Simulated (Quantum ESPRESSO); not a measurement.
# Monolayer H-WTe2: surface electronic structure, part 2 of 3

Aim: the bands that angle-resolved photoemission would see on monolayer H-WTe2, and the vacuum level. Spin–orbit coupling is left out of the bands unless a step names it.

Quantum ESPRESSO 7.5; DFT, PBEsol, plane waves, ultrasoft GBRV pseudopotentials, scalar-relativistic.

So far, gap on the k-mesh (eV): step 2 (the crystal that the slab is cut from) 0.935.

### Step 6. Projected DOS and spectra

projwfc.x splits the states by atom and shell, which the spectra need, since each shell has its own cross section.

Input file projwfc.in:

```
&projwfc
  prefix = 'pes'
  outdir = './tmp'
  filpdos = 'pes'
  ngauss = 0
  degauss = 0.00882
  DeltaE = 0.05
  Emin = -28.27
  Emax = 13.73
/
```

The run is started by

```bash
> OMP_NUM_THREADS=1 mpirun -n 4 projwfc.x -in projwfc.in > projwfc.out
```

The job ended after 1.1 s (4 MPI ranks of Arm Neoverse V2, shared host).

This step gave:

- zero of energy: valence-band maximum
- gap from the DOS mesh: 1.262 eV
- share of occupied states in no projected shell: 0.0066 of the occupied states in the window

The DOS has structure finer than the step of the table below, so its rows give means over 0.5 eV, whole bins alone (the curve runs from -15.2 to 5.72 eV). Peaks (eV: height): total -1.98: 4.14, -0.38: 3.81, 2.22: 5.65, 3.92: 4.28; Te 5p -4.98: 2.12, -3.78: 1.94, -1.98: 2.5, 3.82: 1.93; W 5d -0.78: 2.08, -0.38: 1.74, 1.62: 2.12, 2.22: 3.77; Te 5s -12.08: 0.9, -11.48: 1.21, -11.08: 2.17, -10.68: 2.32; W 6p -12.08: 0.521, -11.48: 0.459, -11.08: 0.579, -1.58: 0.280.

Table of DOS by E, zero at the valence-band maximum; means over each step; values in states/eV/cell:

```
E (eV)    total    Te 5p     W 5d    Te 5s     W 6p     W 6s
 -14.0   2.5e-5        0        0   1.5e-5        0   9.0e-6
 -13.5    0.153  0.00347   8.6e-4   0.0913  0.00950   0.0483
 -13.0    0.449   0.0177  0.00455    0.251   0.0717    0.104
 -12.5    0.563   0.0262  0.00922    0.306    0.144   0.0779
 -12.0     1.25   0.0430   0.0337    0.708    0.403   0.0661
 -11.5     1.63   0.0620   0.0933     1.02    0.399   0.0570
 -11.0     2.55   0.0604    0.244     1.80    0.400   0.0472
 -10.5     1.39   0.0150    0.196     1.08   0.0956  0.00371
 -10.0  0.00385   1.3e-5   6.5e-4  0.00316   2.4e-5        0
  -9.5        0        0        0        0        0        0
  -9.0        0        0        0        0        0        0
  -8.5        0        0        0        0        0        0
  -8.0        0        0        0        0        0        0
  -7.5        0        0        0        0        0        0
  -7.0        0        0        0        0        0        0
  -6.5   0.0787   0.0505  0.00867  0.00106  0.00673   0.0113
  -6.0    0.860    0.533    0.117   0.0317   0.0562    0.116
  -5.5     1.56    0.944    0.267   0.0771   0.0774    0.188
  -5.0     2.54     1.60    0.594   0.0966    0.134   0.0960
  -4.5     1.15    0.722    0.274   0.0480   0.0696   0.0245
  -4.0     2.64     1.48    0.611    0.238    0.169    0.131
  -3.5     2.34     1.34    0.665    0.125    0.141   0.0474
  -3.0     2.12     1.19    0.740   0.0560    0.109   0.0136
  -2.5     2.59     1.39    0.981   0.0530    0.122   0.0332
  -2.0     2.93     1.72    0.981    0.130   0.0699  0.00891
  -1.5     3.41     1.67     1.40   0.0859    0.202   0.0233
  -1.0     2.45     1.01     1.27   0.0355   0.0907  0.00547
  -0.5     2.83     1.14     1.49   0.0153    0.105   0.0480
   0.0    0.500    0.167    0.289   5.2e-4   0.0241   0.0131
   0.5   4.2e-4   8.9e-5   3.1e-4        0   2.1e-5        0
   1.0    0.240   0.0829    0.137  0.00351  0.00190  0.00433
   1.5     2.37    0.705     1.46   0.0312   0.0263   0.0564
   2.0     3.74    0.954     2.47   0.0438   0.0385   0.0784
   2.5     3.58     1.14     2.01    0.133   0.0594   0.0605
   3.0     1.60    0.700    0.610   0.0570   0.0385   0.0699
   3.5     2.11    0.903    0.597   0.0387   0.0439    0.299
   4.0     3.54     1.41     1.11   0.0894   0.0405    0.290
   4.5     1.90    0.293    0.265   0.0528   0.0626    0.301
   5.0     1.67    0.144   0.0767   0.0445   0.0802    0.200
```

Sums over each group's atoms; a table of it gives point samples, which can step over narrow peaks. Table of DOS of the group by E, zero at the valence-band maximum; values in states/eV:

```
E (eV)  layer 2: W 5d  layer 1: Te 5p  layer 3: Te 5p  layer 1: Te 5s  layer 3: Te 5s  layer 2: W 6p  layer 2: W 6s
   -14              0               0               0               0               0              0              0
   -13        0.00423         0.00856         0.00856           0.122           0.122         0.0694          0.103
   -12         0.0315          0.0210          0.0210           0.350           0.350          0.406         0.0662
   -11          0.234          0.0316          0.0316           0.893           0.893          0.422         0.0529
   -10         7.6e-5               0               0          1.8e-4          1.8e-4         1.2e-6              0
    -9              0               0               0               0               0              0              0
    -8              0               0               0               0               0              0              0
    -7              0               0               0               0               0              0              0
    -6          0.127           0.293           0.293          0.0166          0.0166         0.0627          0.128
    -5          0.663           0.885           0.885          0.0531          0.0531          0.150          0.103
    -4          0.575           0.748           0.748           0.128           0.128          0.180          0.150
    -3          0.699           0.564           0.564          0.0216          0.0216          0.101        0.00793
    -2           1.02           0.950           0.950          0.0773          0.0773         0.0518        0.00574
    -1           1.17           0.506           0.506          0.0170          0.0170         0.0864        0.00433
     0          0.225          0.0496          0.0496          9.9e-5          9.9e-5         0.0163        0.00840
     1         0.0437          0.0141          0.0141          6.1e-4          6.1e-4         5.5e-4        0.00115
     2           2.51           0.488           0.488          0.0152          0.0152         0.0361         0.0722
     3          0.566           0.340           0.340          0.0276          0.0276         0.0344         0.0796
     4           1.22           0.765           0.765          0.0490          0.0490         0.0396          0.306
     5         0.0695          0.0643          0.0643          0.0197          0.0197         0.0825          0.179
```

This run's widths, added to any smearing of the DOS itself: Gaussian 0.1 eV, Lorentzian 0.1 eV plus 0.03 an eV of depth. Intensity against binding energy, zero at the valence-band maximum; values in % of the maximum within 13 eV:

```
binding energy (eV)  21.2 eV  40.8 eV  1486.7 eV  2984.3 eV  8047.8 eV
               -1.0     1.36     1.25       1.39       1.40       1.29
               -0.5     2.60     2.43       2.60       2.59       2.31
                0.0     17.6     17.4       16.8       16.5       13.8
                0.5     94.6     90.3       91.2       90.1       76.6
                1.0     78.3     73.5       76.5       75.7       65.5
                1.5     99.0     88.4       99.5       99.7       90.2
                2.0     87.2     73.9       90.8       91.9       86.7
                2.5     78.3     68.2       79.4       79.8       73.2
                3.0     61.5     52.5       62.8       63.2       58.5
                3.5     52.1     42.5       55.9       57.2       56.2
                4.0     53.8     42.5       61.8       64.3       67.6
                4.5     31.3     24.2       34.1       35.1       35.2
                5.0     55.7     42.8       60.6       62.3       62.5
                5.5     32.5     23.7       37.3       39.1       41.7
                6.0     16.9     11.8       19.7       20.7       22.5
                6.5     4.10     2.96       4.90       5.17       5.68
                7.0     1.59     1.26       2.09       2.22       2.55
                7.5     1.01    0.861       1.53       1.65       2.02
                8.0    0.767    0.706       1.40       1.54       2.02
                8.5    0.660    0.671       1.51       1.70       2.37
                9.0    0.661    0.758       1.95       2.22       3.27
                9.5    0.850     1.09       3.13       3.62       5.51
               10.0     1.80     2.49       7.50       8.73       13.5
               10.5     8.45     11.6       35.2       40.9       63.6
               11.0     10.3     15.5       52.6       61.7       97.5
               11.5        -     9.04       35.3       41.8       67.2
               12.0        -     5.12       23.7       28.4       46.5
               12.5        -     2.64       13.6       16.3       27.0
               13.0        -     1.65       9.58       11.6       19.5
               13.5        -    0.831       4.77       5.77       9.69
               14.0        -    0.402       1.77       2.12       3.45
               14.5        -    0.272       1.04       1.23       1.96
               15.0        -    0.207      0.721      0.847       1.33
```

Maxima picked by a test of local sharpness, so broad peaks and shoulders can be missing; peaks within 0.45 eV of a curve's cut are left out. Valence peaks, by row, the first 40 of 45 rows:

```
photon energy (eV)  binding energy (eV)  height (% of the maximum within 13 eV)  main shell  its share (%)
              21.2                5.004                                   56.59        W 5d          50.13
              21.2                3.754                                   68.44        W 5d          57.92
              21.2                3.104                                    65.6        W 5d          60.58
              21.2                2.554                                   80.62        W 5d          64.67
              21.2                1.954                                   91.42        W 5d          60.37
              21.2                1.404                                   99.98        W 5d          70.52
              21.2               0.8044                                     100        W 5d          82.91
              21.2               0.4044                                   98.74        W 5d          74.61
              40.8                 10.8                                    16.9        W 5d          72.29
              40.8                4.954                                   43.49        W 5d          73.72
              40.8                3.754                                   56.58        W 5d          78.68
              40.8                3.054                                   55.28        W 5d          81.47
              40.8                2.554                                   70.13        W 5d          83.47
              40.8                1.954                                   76.82        W 5d          80.66
              40.8                1.404                                   91.17        W 5d          86.83
              40.8               0.8044                                     100        W 5d          93.09
              40.8               0.4544                                   93.12        W 5d          89.56
              1487                10.85                                   54.37       Te 5s          78.55
              1487                5.004                                   61.48       Te 5p          51.74
              1487                3.754                                   74.91        W 5d          47.48
              1487                3.104                                   67.76        W 5d          52.61
              1487                2.554                                   81.74        W 5d          57.21
              1487                1.904                                   95.61        W 5d          51.24
              1487                1.454                                     100        W 5d          61.55
              1487               0.8044                                    94.9        W 5d          78.37
              1487               0.4044                                   95.79        W 5d          68.98
              2984                10.85                                   63.61       Te 5s          81.62
              2984                5.004                                   63.24       Te 5p          53.21
              2984                3.754                                   76.82       Te 5p          44.57
              2984                3.104                                   68.54        W 5d           49.6
              2984                2.554                                   82.16        W 5d          54.28
              2984                1.904                                   96.88        W 5d          48.22
              2984                1.454                                     100        W 5d           58.7
              2984               0.8044                                   92.87        W 5d          76.37
              2984               0.4044                                   94.84        W 5d          66.45
              8048                 10.9                                     100       Te 5s          89.59
              8048                5.454                                   42.56       Te 5p          55.57
              8048                5.004                                   63.46       Te 5p          57.39
              8048                3.804                                   76.93       Te 5p          48.28
              8048                3.254                                   65.14       Te 5p          51.71
```

Shapes are the site's partial DOS without matrix elements, which overweights lines from ligand s bands. Intensity, W L-beta5 against emission energy less the core level's binding energy, zero at the valence-band maximum; read off at these points:

emission energy less the core level's binding energy (eV), intensity, W L-beta5 (% of the unpolarised maximum) and a bar:
```
   -15.00        7.2 
   -14.50        8.1 
   -14.00        9.1 #
   -13.50       10.3 #
   -13.00       11.6 #
   -12.50       13.1 ##
   -12.00       14.7 ##
   -11.50       16.2 ###
   -11.00       17.6 ###
   -10.50       18.7 ####
   -10.00       19.7 ####
    -9.50       20.9 ####
    -9.00       22.4 #####
    -8.50       24.4 ######
    -8.00       27.3 ######
    -7.50       31.0 ########
    -7.00       35.8 #########
    -6.50       41.6 ###########
    -6.00       48.3 #############
    -5.50       55.8 ################
    -5.00       63.7 ##################
    -4.50       71.6 #####################
    -4.00       79.4 #######################
    -3.50       86.7 ##########################
    -3.00       92.9 ############################
    -2.50       97.5 #############################
    -2.00       99.8 ##############################
    -1.88      100.0 ##############################
    -1.50       99.2 ##############################
    -1.00       95.0 ############################
    -0.50       87.5 ##########################
     0.00       77.5 #######################
     0.50       66.4 ###################
     1.00       55.8 ################
```

Sums over each group's atoms; left-over states aren't shared out by site. Site centres, by row:

```
  group  element  shell  occupied states  centre of occupied part (eV)  centre up to the window's top (eV)
layer 1       Te     5s            1.563                        -10.11                              -9.015
layer 1       Te     5p            3.793                        -3.148                              -1.276
layer 2        W     6s           0.5823                        -7.115                             -0.5215
layer 2        W     6p             1.45                        -7.549                               -5.19
layer 2        W     5d            5.137                        -2.759                             -0.2888
layer 3       Te     5s            1.563                        -10.11                              -9.015
layer 3       Te     5p            3.793                        -3.148                              -1.276
```

Window up to 5.7 eV. Shell moments, by row:

```
element  shell  occupied states an atom  centre of occupied part (eV)  rms width of occupied part (eV)  centre up to the window's top (eV)  rms width up to the window's top (eV)
     Te     5s                    1.563                        -10.11                            3.012                              -9.015                                  4.703
     Te     5p                    3.793                        -3.148                            1.931                              -1.276                                  3.326
      W     6s                   0.5823                        -7.115                            4.072                             -0.5215                                  6.176
      W     6p                     1.45                        -7.549                            4.461                               -5.19                                  6.257
      W     5d                    5.137                        -2.759                            2.515                             -0.2888                                  3.301
```

The spectra weight each projected shell by its atomic cross section (Dirac–Hartree–Slater) and angular factor, for unpolarised light with the analyser at 90° from the beam. Broadening, on top of any smearing of the DOS itself: a Gaussian of 0.1 eV and a Lorentzian of 0.1 eV plus 0.03 times the binding energy (full widths). Each atom is damped by exp[−depth/(λ cos θ)], θ = 60° from the normal, λ from the universal curve. Curves are cut 10 eV under the photon energy, above any shell that the free atom's threshold puts out of reach, or at the lower edge of the window: 11.2 eV at 21.2 eV, 15.2 eV at 40.8 eV, 15.2 eV at 1486.7 eV, 15.2 eV at 2984.3 eV and 15.2 eV at 8047.8 eV. Dipole terms alone, which is rough above 3 keV; no background, satellites or final-state effects.

Share of each shell in the spectrum's area (%), by photon energy:

```
shell  21.2 eV  40.8 eV  1486.7 eV  2984.3 eV  8047.8 eV
Te 5s      0.2      2.4       18.8       21.8       34.7
Te 5p     34.9     15.6       32.4       32.8       32.6
 W 6s      0.0      0.1        1.0        1.3        2.4
 W 6p      0.7      0.7        0.9        1.2        1.7
 W 5d     64.2     81.3       47.0       42.9       28.6
```

Cross sections used, in Mb an electron:

```
shell  21.2 eV  40.8 eV  1486.7 eV  2984.3 eV  8047.8 eV
Te 5s    0.034    0.053     8.4e-4     2.4e-4     3.3e-5
Te 5p      1.4     0.15     6.2e-4     1.5e-4     1.4e-5
 W 6s    0.033    0.013     2.4e-4     7.7e-5     1.2e-5
 W 6p     0.24    0.043     9.4e-5     2.9e-5     3.8e-6
 W 5d      5.5      1.7     0.0015     3.2e-4     1.9e-5
```

(Continued in part 3 of 3.)

[Logs are printed without paths, hosts, clocks, repeated set-up lines and the standing remarks that a program may print on its own settings, such as how far it seeks lower states.]

[Hosts, paths, dates, database ids (printed as entryN), source tags and the programs' standing remarks are cut or masked in the printed files.]

[Maps of the electrostatic potential energy from the unnamed code leave out the sawtooth potential of an applied field or a dipole correction, so their vacuum need not be flat; work functions include it.]
